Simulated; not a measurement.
# Charge state 0 of As_O in ZnP2O6 (C2/c)

Wanted: the geometry of As_O at charge 0 in ZnP2O6 (C2/c), and the states that it brings. We take a cell of 72 host atoms with 1 O taken out and 1 As put in.

Program: an electronic-structure code. Level of theory: plane-wave PAW DFT, PBEsol; relaxation and single points of a defect supercell. Results are calculated unless marked as measured.

## Step 1: The structure

The cell holds 72 atoms: 8 Zn, 16 P, 47 O and 1 As. Its edges and angles: a = 10.196 Å, b = 9.464 Å, c = 13.214 Å, α = 50.2°, β = 61.9°, γ = 84.4°. It derives from ZnP2O6 (space group C2/c). Nearest the centre at fractional (0.351, 0.457, 0.393): As33 at 0.00 Å, P17 at 1.49 Å, Zn6 at 2.00 Å, O61 at 2.50 Å, O49 at 2.50 Å, O69 at 2.59 Å, O42 at 2.91 Å, O68 at 2.94 Å.

Screening for the image-charge correction: ε∞ = (2.92, 3.00, 2.95), ε0 = principal values (6.01, 7.97, 7.97), from a response run on this crystal (DFPT, PBEsol) at that run's own cell.

The cell's shortest repeat is 9.5 Å.

The run is spin-polarised, with the moment locked to 1 μB.

## Step 2: Geometry, PBEsol

Each atom starts 0.05 Å or so off its site in a random direction. Forces are taken at one point at (¼, ¼, ¼). The electron count is odd, so at least one spin is unpaired; this run locks the moment at 1 μB.

q0_M1.relax/input.yaml reads:

```yaml
crystal:
  lattice:
    - [-1.57311879, 8.88955154, 4.73855647]
    - [8.20324943, 0.0, 4.7203215]
    - [9.77636822, 8.88955154, -0.01823498]
  atoms:
    - { symbol: Zn, position: [0.18413438, 0.06586562, 0.43413438] }
    - { symbol: Zn, position: [0.18413438, 0.06586562, 0.93413438] }
    - { symbol: Zn, position: [0.68413438, 0.56586562, 0.43413438] }
    - { symbol: Zn, position: [0.68413438, 0.56586562, 0.93413438] }
    - { symbol: Zn, position: [0.31586562, 0.43413438, 0.06586562] }
    - { symbol: Zn, position: [0.31586562, 0.43413438, 0.56586562] }
    - { symbol: Zn, position: [0.81586562, 0.93413438, 0.06586562] }
    - { symbol: Zn, position: [0.81586562, 0.93413438, 0.56586562] }
    - { symbol: P, position: [0.21996012, 0.02428816, 0.1899619] }
    - { symbol: P, position: [0.21996012, 0.02428816, 0.6899619] }
    - { symbol: P, position: [0.71996012, 0.52428816, 0.1899619] }
    - { symbol: P, position: [0.71996012, 0.52428816, 0.6899619] }
    - { symbol: P, position: [0.4399619, 0.81578982, 0.46996012] }
    - { symbol: P, position: [0.4399619, 0.81578982, 0.96996012] }
    - { symbol: P, position: [0.9399619, 0.31578982, 0.46996012] }
    - { symbol: P, position: [0.9399619, 0.31578982, 0.96996012] }
    - { symbol: P, position: [0.28003988, 0.47571184, 0.3100381] }
    - { symbol: P, position: [0.28003988, 0.47571184, 0.8100381] }
    - { symbol: P, position: [0.78003988, 0.97571184, 0.3100381] }
    - { symbol: P, position: [0.78003988, 0.97571184, 0.8100381] }
    - { symbol: P, position: [0.0600381, 0.68421018, 0.03003988] }
    - { symbol: P, position: [0.0600381, 0.68421018, 0.53003988] }
    - { symbol: P, position: [0.5600381, 0.18421018, 0.03003988] }
    - { symbol: P, position: [0.5600381, 0.18421018, 0.53003988] }
    - { symbol: O, position: [0.14922367, 0.0433204, 0.10707653] }
    - { symbol: O, position: [0.14922367, 0.0433204, 0.60707653] }
    - { symbol: O, position: [0.64922367, 0.5433204, 0.10707653] }
    - { symbol: O, position: [0.64922367, 0.5433204, 0.60707653] }
    - { symbol: O, position: [0.35707653, 0.95037941, 0.39922367] }
    - { symbol: O, position: [0.35707653, 0.95037941, 0.89922367] }
    - { symbol: O, position: [0.85707653, 0.45037941, 0.39922367] }
    - { symbol: O, position: [0.85707653, 0.45037941, 0.89922367] }
    - { symbol: O, position: [0.35077633, 0.4566796, 0.39292347] }
    - { symbol: O, position: [0.35077633, 0.4566796, 0.89292347] }
    - { symbol: O, position: [0.85077633, 0.9566796, 0.39292347] }
    - { symbol: O, position: [0.85077633, 0.9566796, 0.89292347] }
    - { symbol: O, position: [0.14292347, 0.54962059, 0.10077633] }
    - { symbol: O, position: [0.14292347, 0.54962059, 0.60077633] }
    - { symbol: O, position: [0.64292347, 0.04962059, 0.10077633] }
    - { symbol: O, position: [0.64292347, 0.04962059, 0.60077633] }
    - { symbol: O, position: [0.19737734, 0.14712822, 0.22947684] }
    - { symbol: O, position: [0.19737734, 0.14712822, 0.72947684] }
    - { symbol: O, position: [0.69737734, 0.64712822, 0.22947684] }
    - { symbol: O, position: [0.69737734, 0.64712822, 0.72947684] }
    - { symbol: O, position: [0.47947684, 0.6760176, 0.44737734] }
    - { symbol: O, position: [0.47947684, 0.6760176, 0.94737734] }
    - { symbol: O, position: [0.97947684, 0.1760176, 0.44737734] }
    - { symbol: O, position: [0.97947684, 0.1760176, 0.94737734] }
    - { symbol: O, position: [0.09663666, 0.44198595, 0.40989306] }
    - { symbol: O, position: [0.09663666, 0.44198595, 0.90989306] }
    - { symbol: O, position: [0.59663666, 0.94198595, 0.40989306] }
    - { symbol: O, position: [0.59663666, 0.94198595, 0.90989306] }
    - { symbol: O, position: [0.15989306, 0.80148433, 0.34663666] }
    - { symbol: O, position: [0.15989306, 0.80148433, 0.84663666] }
    - { symbol: O, position: [0.65989306, 0.30148433, 0.34663666] }
    - { symbol: O, position: [0.65989306, 0.30148433, 0.84663666] }
    - { symbol: O, position: [0.40336334, 0.05801405, 0.09010694] }
    - { symbol: O, position: [0.40336334, 0.05801405, 0.59010694] }
    - { symbol: O, position: [0.90336334, 0.55801405, 0.09010694] }
    - { symbol: O, position: [0.90336334, 0.55801405, 0.59010694] }
    - { symbol: O, position: [0.34010694, 0.69851567, 0.15336334] }
    - { symbol: O, position: [0.34010694, 0.69851567, 0.65336334] }
    - { symbol: O, position: [0.84010694, 0.19851567, 0.15336334] }
    - { symbol: O, position: [0.84010694, 0.19851567, 0.65336334] }
    - { symbol: O, position: [0.02052316, 0.8239824, 0.05262266] }
    - { symbol: O, position: [0.02052316, 0.8239824, 0.55262266] }
    - { symbol: O, position: [0.52052316, 0.3239824, 0.05262266] }
    - { symbol: O, position: [0.52052316, 0.3239824, 0.55262266] }
    - { symbol: O, position: [0.30262266, 0.35287178, 0.27052316] }
    - { symbol: O, position: [0.30262266, 0.35287178, 0.77052316] }
    - { symbol: O, position: [0.80262266, 0.85287178, 0.27052316] }
    - { symbol: O, position: [0.80262266, 0.85287178, 0.77052316] }
  supercell: [1, 1, 1]
  defects: [{ substitution: { at: 32, symbol: As } }]
basis:
  ecutwfc: 420
  xc_grid: 2
hamiltonian:
  xc: pbesol
kpoints:
  mp_grid: { grid: [1, 1, 1], shift: [0.25, 0.25, 0.25] }
magnetization:
  spin_polarized: true
  initial_magnetization: 1
  spin_locking: { lock_magnetization: hard }
scf:
  occupations: { method: fixed }
  max_iter: 60
output:
  forces: true
  charged_corrections:
    epsilon: [2.92, 3.0, 2.95]
    static_epsilon: [[6.07, 0.0, -0.33], [0.0, 7.97, 0.0], [-0.33, 0.0, 7.91]]
relax:
  f_tol: 0.02
  max_steps: 80
  random_displacement: { amplitude: 0.05, seed: 4096 }
checkpoint:
  write: "../q0_M1.relax.run"
  compress: false
  write_wavefunctions: true
  write_every: 100000
```

Launch:

```console
$ dft run input.yaml --threads 4 --pin off --max-ram 7536MiB --backend cpu --events-out ev --progress --plain --runs-dir out
```

Numbers of over 12 decimals in the logs are rounded to 6 here.

What it wrote:

```text
[... repeated set-up lines and file paths are left out, and long positions are rounded to six places ...]
Engine: dft, aarch64-unknown-linux-gnu
Pseudopotentials: kind: paw
Pseudopotential: Zn, paw, valence charge 12, recommended cutoff 420 eV (normal), Zn.paw
Pseudopotential: P, paw, valence charge 5, recommended cutoff 420 eV (normal), P.paw
Pseudopotential: O, paw, valence charge 6, recommended cutoff 420 eV (normal), O.paw
Pseudopotential: As, paw, valence charge 15, recommended cutoff 420 eV (normal), As.paw
Functional definition: PBEsol
  exchange = pbesol_x
  correlation = pbesol_c
Crystal: 72 atoms, lattice volume = 823.122 Å³
Basis set: ecut = 420 eV, 16069 PW (Γ), exchange–correlation on 144×128×180 points (8 copies of the dense FFT grid, shifted against one another)
Bands: 309, of which v1, the nominal top of the filled ones, is band 237 counted from 1 (236 counted from 0)
Symmetry: 1 space group operations
k-points: 1
Non-local potential: Zn, projectors of the file, l = 0: 2, l = 1: 2, l = 2: 3, l = 3: 1
Non-local potential: P, projectors of the file, l = 0: 2, l = 1: 2, l = 2: 2
Non-local potential: O, projectors of the file, l = 0: 2, l = 1: 2, l = 2: 1
Non-local potential: As, projectors of the file, l = 0: 2, l = 1: 2, l = 2: 3, l = 3: 1
PAW form: soft (Blöchl's): semilocal exchange-correlation on the pseudo side does not see the compensation charge
PAW frozen core: Zn, regenerated for the run's functional, and the local potential with it (the file was generated under x = pbe(κ = 0.804, μ = 0.219515), c = pbe(β = 0.066725))
PAW frozen core: P, regenerated for the run's functional, and the local potential with it (the file was generated under x = pbe(κ = 0.804, μ = 0.219515), c = pbe(β = 0.066725))
PAW frozen core: O, regenerated for the run's functional, and the local potential with it (the file was generated under x = pbe(κ = 0.804, μ = 0.219515), c = pbe(β = 0.066725))
PAW frozen core: As, regenerated for the run's functional, and the local potential with it (the file was generated under x = pbe(κ = 0.804, μ = 0.219515), c = pbe(β = 0.066725))
PAW one-centre angular grid: Zn, 590 points (default); XC on 64 Gauss nodes
PAW one-centre angular grid: P, 110 points (default); XC on 64 Gauss nodes
PAW one-centre angular grid: O, 110 points (default); XC on 64 Gauss nodes
PAW one-centre angular grid: As, 590 points (default); XC on 64 Gauss nodes
Initial density: superposition of atomic densities (chi_scale 0.1, normalization cell, long waves kept (reshape's long-wave potential 0.89 eV rms))
Starting moments: Σ|m| = 1 μB on 72 of 72 sites
Initial wavefunctions: pseudopotential atomic-orbital guess
Functional: x = pbesol(κ = 0.804, μ = 0.123457), c = pbesol(β = 0.046)
SCF iter   1: F=—  HF=-69318.847391 eV  |F-HF|=—  |Δ(HF+E_count)|=         —  Δρ=6.32e-2 (↑6.17e-2 ↓6.32e-2)  dr2=1.51e2  dr2_m=2.67e-1  M=1.000 μB ∫|m|=1.050 μB  β_m=0.30  ethr=3.10e-3  ⟨swp⟩=7.0  Hψ=2390  notcnv=0  defer=138
preconditioner: auto → Resta (q_TF=auto, 2.488 Å⁻¹)  ε∞=3.6  [insulator: Δε(μ)=0.185 eV  Ē_g=17.288 eV  n_scr=204 (ndim 8)  ℏωp=27.8 eV  f_vac=0.061  ε∞_Penn≈3.6]
spin=Collinear: Resta preconditioning applied to the charge; magnetization (m = ρ↑ − ρ↓) channel mixes plain (no charge-response kernel on spin).
SCF iter   2: F=—  HF=-69286.034282 eV  |F-HF|=—  |Δ(HF+E_count)|=    3.28e1  Δρ=3.58e-2 (↑3.49e-2 ↓3.58e-2)  dr2=5.41e1  dr2_m=1.15e-1  M=1.000 μB ∫|m|=1.070 μB  β_m=0.46  ethr=3.10e-3  ⟨swp⟩=4.0  Hψ=1132  notcnv=0  defer=140
SCF iter   3: F=—  HF=-69271.153768 eV  |F-HF|=—  |Δ(HF+E_count)|=    1.49e1  Δρ=1.64e-2 (↑1.35e-2 ↓1.64e-2)  dr2=5.87e0  dr2_m=1.66e-1  M=1.000 μB ∫|m|=1.146 μB  β_m=0.49  ethr=3.10e-3  ⟨swp⟩=4.5  Hψ=1085  notcnv=0  defer=140
SCF iter   4: F=—  HF=-69269.677761 eV  |F-HF|=—  |Δ(HF+E_count)|=    1.48e0  Δρ=6.83e-3 (↑5.78e-3 ↓6.83e-3)  dr2=9.58e-1  dr2_m=5.87e-2  M=1.000 μB ∫|m|=1.137 μB  β_m=0.58  ethr=1.24e-3  ⟨swp⟩=3.5  Hψ=1128  notcnv=0  defer=140
SCF iter   5: F=—  HF=-69269.609119 eV  |F-HF|=—  |Δ(HF+E_count)|=   6.86e-2  Δρ=2.82e-3 (↑2.09e-3 ↓2.82e-3)  dr2=1.72e-1  dr2_m=7.36e-3  M=1.000 μB ∫|m|=1.103 μB  β_m=0.68  ethr=2.03e-4  ⟨swp⟩=4.5  Hψ=819  notcnv=0  defer=141
SCF iter   6: F=—  HF=-69269.633279 eV  |F-HF|=—  |Δ(HF+E_count)|=   2.42e-2  Δρ=1.01e-3 (↑1.01e-3 ↓9.81e-4)  dr2=3.11e-2  dr2_m=3.49e-4  M=1.000 μB ∫|m|=1.081 μB  β_m=0.69  ethr=3.64e-5  ⟨swp⟩=3.5  Hψ=1015  notcnv=0  defer=141
SCF iter   7: F=—  HF=-69269.633923 eV  |F-HF|=—  |Δ(HF+E_count)|=   6.44e-4  Δρ=4.50e-4 (↑4.13e-4 ↓4.50e-4)  dr2=5.64e-3  dr2_m=4.31e-5  M=1.000 μB ∫|m|=1.074 μB  β_m=0.68  ethr=6.57e-6  ⟨swp⟩=3.5  Hψ=1079  notcnv=0  defer=141
SCF iter   8: F=—  HF=-69269.635047 eV  |F-HF|=—  |Δ(HF+E_count)|=   1.12e-3  Δρ=1.74e-4 (↑1.62e-4 ↓1.74e-4)  dr2=8.32e-4  dr2_m=2.71e-6  M=1.000 μB ∫|m|=1.071 μB  β_m=0.78  ethr=1.19e-6  ⟨swp⟩=3.0  Hψ=1109  notcnv=0  defer=141
SCF iter   9: F=—  HF=-69269.635914 eV  |F-HF|=—  |Δ(HF+E_count)|=   8.67e-4  Δρ=1.17e-4 (↑1.08e-4 ↓1.17e-4)  dr2=3.45e-4  dr2_m=1.06e-6  M=1.000 μB ∫|m|=1.071 μB  β_m=0.69  ethr=1.76e-7  ⟨swp⟩=3.0  Hψ=1096  notcnv=0  defer=141
SCF iter  10: F=—  HF=-69269.635971 eV  |F-HF|=—  |Δ(HF+E_count)|=   5.75e-5  Δρ=3.03e-5 (↑2.78e-5 ↓3.03e-5)  dr2=2.79e-5  dr2_m=1.02e-7  M=1.000 μB ∫|m|=1.071 μB  β_m=0.68  ethr=7.30e-8  ⟨swp⟩=2.5  Hψ=896  notcnv=0  defer=141
SCF iter  11: F=—  HF=-69269.635999 eV  |F-HF|=—  |Δ(HF+E_count)|=   2.76e-5  Δρ=1.63e-5 (↑1.48e-5 ↓1.63e-5)  dr2=7.11e-6  dr2_m=5.34e-8  M=1.000 μB ∫|m|=1.071 μB  β_m=0.67  ethr=2.11e-9  ⟨swp⟩=5.0  Hψ=2025  notcnv=0
SCF iter  12: F=-69269.636008 eV  HF=-69269.636005 eV  |F-HF|=3.27e-6  |Δ(HF+E_count)|=   6.27e-6  Δρ=7.60e-6 (↑7.60e-6 ↓7.45e-6)  dr2=1.86e-6  dr2_m=1.39e-8  M=1.000 μB ∫|m|=1.071 μB  ethr=1.50e-9  ⟨swp⟩=4.0  Hψ=1715  notcnv=0
SCF 1 converged in 12 iterations: F = -69269.636008 eV  dr2 = 1.86e-6
  greatest PAW one-centre occupation: 1.000 electrons in one spin orbital (limit 2), on the As atom at site 32 (counted from 0), in its partial waves of l = 2
relax step   1: F+E_penalty+E_count = -69269.63600824 eV  Δ(F+E_penalty+E_count) = +0.000e0 eV  max|allowed force component| = 4.355e1 eV/Å  Δτ_max = 0.0000 Å  (12 SCF iters, dr2 threshold 1.00e-5 eV, accepted)
[... the SCF cycles and remarks between the steps are left out from here to the last step ...]
relax step   2: F+E_penalty+E_count = -69279.41447469 eV  Δ(F+E_penalty+E_count) = -9.778e0 eV  max|allowed force component| = 8.404e0 eV/Å  Δτ_max = 0.1919 Å  (7 SCF iters, dr2 threshold 1.00e-4 eV, accepted)
[...]
relax step   8: F+E_penalty+E_count = -69283.96735623 eV  Δ(F+E_penalty+E_count) = -6.932e-2 eV  max|allowed force component| = 3.894e-1 eV/Å  Δτ_max = 0.1950 Å  (7 SCF iters, dr2 threshold 1.00e-4 eV, accepted)
relax step   9: F+E_penalty+E_count = -69284.04060646 eV  Δ(F+E_penalty+E_count) = -7.325e-2 eV  max|allowed force component| = 3.416e-1 eV/Å  Δτ_max = 0.1925 Å  (6 SCF iters, dr2 threshold 1.00e-4 eV, accepted)
relax step  10: F+E_penalty+E_count = -69284.08740234 eV  Δ(F+E_penalty+E_count) = -4.680e-2 eV  max|allowed force component| = 5.401e-1 eV/Å  Δτ_max = 0.1762 Å  (7 SCF iters, dr2 threshold 8.98e-5 eV, accepted)
relax step  11: F+E_penalty+E_count = -69283.99426005 eV  Δ(F+E_penalty+E_count) = +9.314e-2 eV  max|allowed force component| = 1.258e0 eV/Å  Δτ_max = 0.2000 Å  (7 SCF iters, dr2 threshold 1.00e-4 eV, rejected (line search))
relax step  12: F+E_penalty+E_count = -69284.13605016 eV  Δ(F+E_penalty+E_count) = -4.865e-2 eV  max|allowed force component| = 3.149e-1 eV/Å  Δτ_max = 0.1000 Å  (11 SCF iters, accepted)
relax step  13: F+E_penalty+E_count = -69284.13328895 eV  Δ(F+E_penalty+E_count) = +2.761e-3 eV  max|allowed force component| = 4.641e-1 eV/Å  Δτ_max = 0.0594 Å  (7 SCF iters, dr2 threshold 3.37e-5 eV, rejected (line search))
relax step  14: F+E_penalty+E_count = -69284.14761666 eV  Δ(F+E_penalty+E_count) = -1.157e-2 eV  max|allowed force component| = 9.969e-2 eV/Å  Δτ_max = 0.0297 Å  (9 SCF iters, accepted)
relax step  15: F+E_penalty+E_count = -69284.14917014 eV  Δ(F+E_penalty+E_count) = -1.553e-3 eV  max|allowed force component| = 4.839e-2 eV/Å  Δτ_max = 0.0169 Å  (7 SCF iters, dr2 threshold 9.96e-7 eV, accepted)
SCF iter   1: F=—  HF=-69284.150505 eV  |F-HF|=—  |Δ(HF+E_count)|=         —  Δρ=3.77e-4 (↑3.74e-4 ↓3.77e-4)  dr2=1.78e-3  dr2_m=2.52e-6  M=1.000 μB ∫|m|=1.074 μB  β_m=0.30  ethr=4.43e-6  ⟨swp⟩=5.5  Hψ=1234  notcnv=0  defer=141
SCF iter   2: F=—  HF=-69284.150227 eV  |F-HF|=—  |Δ(HF+E_count)|=   2.78e-4  Δρ=2.63e-4 (↑2.62e-4 ↓2.63e-4)  dr2=8.72e-4  dr2_m=1.33e-6  M=1.000 μB ∫|m|=1.074 μB  β_m=0.63  ethr=3.77e-7  ⟨swp⟩=2.0  Hψ=773  notcnv=0  defer=141
SCF iter   3: F=—  HF=-69284.150002 eV  |F-HF|=—  |Δ(HF+E_count)|=   2.25e-4  Δρ=4.78e-5 (↑4.76e-5 ↓4.78e-5)  dr2=4.72e-5  dr2_m=3.08e-8  M=1.000 μB ∫|m|=1.074 μB  β_m=0.58  ethr=1.84e-7  ⟨swp⟩=2.0  Hψ=832  notcnv=0  defer=141
SCF iter   4: F=—  HF=-69284.149991 eV  |F-HF|=—  |Δ(HF+E_count)|=   1.11e-5  Δρ=1.60e-5 (↑1.59e-5 ↓1.60e-5)  dr2=7.00e-6  dr2_m=3.69e-9  M=1.000 μB ∫|m|=1.074 μB  β_m=0.69  ethr=9.97e-9  ⟨swp⟩=3.0  Hψ=1059  notcnv=0  defer=141
SCF iter   5: F=—  HF=-69284.149991 eV  |F-HF|=—  |Δ(HF+E_count)|=   4.25e-7  Δρ=7.88e-6 (↑7.64e-6 ↓7.88e-6)  dr2=1.77e-6  dr2_m=7.58e-10  M=1.000 μB ∫|m|=1.074 μB  β_m=0.63  ethr=1.48e-9  ⟨swp⟩=3.0  Hψ=831  notcnv=0  defer=141
SCF iter   6: F=—  HF=-69284.149991 eV  |F-HF|=—  |Δ(HF+E_count)|=   4.88e-7  Δρ=2.81e-6 (↑2.81e-6 ↓2.81e-6)  dr2=2.49e-7  dr2_m=1.54e-10  M=1.000 μB ∫|m|=1.074 μB  β_m=0.66  ethr=3.74e-10  ⟨swp⟩=3.0  Hψ=860  notcnv=0  defer=141
SCF iter   7: F=-69284.149991 eV  HF=-69284.149991 eV  |F-HF|=2.07e-8  |Δ(HF+E_count)|=   3.88e-8  Δρ=1.14e-6 (↑1.13e-6 ↓1.14e-6)  dr2=5.11e-8  dr2_m=4.08e-11  M=1.000 μB ∫|m|=1.074 μB  ethr=2.11e-11  ⟨swp⟩=5.0  Hψ=1920  notcnv=0
SCF 16 converged in 7 iterations: F = -69284.149991 eV  dr2 = 5.11e-8
relax step  16: F+E_penalty+E_count = -69284.14999075 eV  Δ(F+E_penalty+E_count) = -8.206e-4 eV  max|allowed force component| = 1.864e-2 eV/Å  Δτ_max = 0.0053 Å  (7 SCF iters, accepted)
NSCF: frozen V_eff on 1 k-points
the band table was solved once a step of the walk had ended and its energy, with any forces and stress, was formed, with the checks that follow a solve (2898 applications of the Hamiltonian). They found nothing against the state; [...]
SCF converged after 7 iterations
Stability checked in part: among states of this total moment the steps that led to this state did not find it unstable. No probe was made; neither looks for a lower state of another moment (fixed_total_moment; see scf.lower_state_search)
Magnetization: 1.0000 μB (237.0000 up, 236.0000 down)
Absolute magnetization: 1.0732 μB (∫|ρ↑−ρ↓|, with the PAW one-centre terms)
Spin contamination: 0.0025 ħ² per cell (⟨S²⟩ above its minimum at these occupations)
Per-site moments (μB) at R_I (Å): [(0.000206683, 0.819655), (8.701345888290695e-5, 0.827496), (0.000101948, 0.821625), [... 69 left out ...]
Free energy (F): -69284.149991 eV
Harris-Foulkes:  -69284.149991 eV  (|F-HF|=2.07e-8)
Internal energy: -69284.149991 eV  (E = F + TS)
E sigma→0 (E₀):  -69284.149991 eV
Fermi energy:    6.823352 (↑ 6.823352, ↓ 6.654453) eV
--- Per-component energies (eV) ---
  E_band       = -1263.922349
  E_kinetic    = 10730.312660
  E_local      = -39219.178094  (includes V_loc(G=0)·N_el)
  E_nonlocal   = 7089.752986
  E_hartree    = 15447.568764
  E_xc         = -5583.692388
  E_vxc        = -5890.431008  (∫ρ·V_xc dr)
  E_paw        = -32230.886159  (= ΣΔE_a)
  E_vpaw       = -4869.630095  (= ΣTr[D̂ρ^β])
  E_aug_tail   = 0.114437  (compensation charges beyond the density's cutoff)
  E_ewald      = -25527.883534
  E_core_change = 9.741337  (= ΣΔE_core)
  E_smearing   = -0.000000  (= −TS)
  E_closure    = 0.000000  (closes the sum)
  Σ components = -69284.149991   (vs F -69284.149991, Δ=0.00e0)
--- Forces (eV/Å), atoms counted from 1 ---
  atom   1  Zn    -0.00301461    -0.00055317    -0.00012368
  atom   2  Zn    -0.00045608    -0.00014756    -0.00512480
  [... 3 atoms left out ...]
  atom   6  Zn     0.00024156     0.00051267     0.00361916
  [... 10 atoms left out ...]
  atom  17  P     -0.00078056     0.01666734    -0.01113253
  [... 8 atoms left out ...]
  atom  26  O      0.00477028     0.00996137    -0.00148595
  [... 6 atoms left out ...]
  atom  33  As    -0.00055822    -0.00374845    -0.00561675
  [... 8 atoms left out ...]
  atom  42  O     -0.00760512     0.00240565    -0.00045645
  atom  43  O     -0.00468106     0.01474747    -0.00127112
  [... 5 atoms left out ...]
  atom  49  O      0.01221543     0.00069858     0.00777909
  [... 11 atoms left out ...]
  atom  61  O     -0.00937494    -0.01379396     0.01126912
  [... 6 atoms left out ...]
  atom  68  O      0.00842133    -0.00333275     0.00144195
  atom  69  O     -0.00612980    -0.00622315     0.00309943
  [... 3 atoms left out ...]
  max |Σ_I F_I| component: 5.10e-5 eV/Å
--- Band table (eV) ---
  k-point 0 ↑: bands = ["-27.6758", "-27.6640", "-27.4845", "-27.4619", [... 301 left out ...] "15.6711", "15.7455", "15.8234", "15.8921"]
  k-point 0 ↓: bands = ["-27.5810", "-27.5522", "-27.4454", "-27.3740", [... 301 left out ...] "15.6848", "15.7572", "15.8312", "15.8993"]
--- Relaxed structure (16 steps of the walk, 14 accepted, 0 SCFs on fresh bases) ---
  F+E_penalty+E_count = -69284.14999075 eV   max|allowed force component| = 1.864e-2 eV/Å
  atoms:
    - { symbol: Zn, position: [0.184883, 0.067990, 0.431902] }
    - { symbol: Zn, position: [0.185206, 0.058310, 0.936171] }
    [... 3 atoms left out ...]
    - { symbol: Zn, position: [0.298868, 0.421388, 0.582459] }
    [... 10 atoms left out ...]
    - { symbol: P, position: [0.268801, 0.495799, 0.291205] }
    [... 8 atoms left out ...]
    - { symbol: O, position: [0.150076, 0.055523, 0.598966] }
    [... 6 atoms left out ...]
    - { symbol: As, position: [0.418130, 0.609487, 0.314560] }
    [... 8 atoms left out ...]
    - { symbol: O, position: [0.187944, 0.140797, 0.734628] }
    - { symbol: O, position: [0.712947, 0.643550, 0.226266] }
    [... 5 atoms left out ...]
    - { symbol: O, position: [0.085866, 0.435333, 0.415600] }
    [... 11 atoms left out ...]
    - { symbol: O, position: [0.293094, 0.705745, 0.131324] }
    [... 6 atoms left out ...]
    - { symbol: O, position: [0.528129, 0.319388, 0.554511] }
    - { symbol: O, position: [0.294342, 0.358007, 0.264504] }
    [... 3 atoms left out ...]
```

Elapsed: 7.7 min, on 4 threads of Arm Neoverse V1, shared host; peak memory 3 GiB.

(Part 1 of 2 ends here.)

[Logs are printed without paths, hosts, clocks, repeated set-up lines and the standing remarks that a program may print on its own settings, such as how far it seeks lower states.]

[Hosts, paths, dates, database ids (printed as entryN), source tags and the programs' standing remarks are cut or masked in the printed files.]

[A defect's name tells the site on which it was built; relaxed atoms can leave that site.]

[For some hosts the program warned that the k-mesh of the response run may be too coarse for force constants and the static dielectric constant; such warnings are not shown here.]
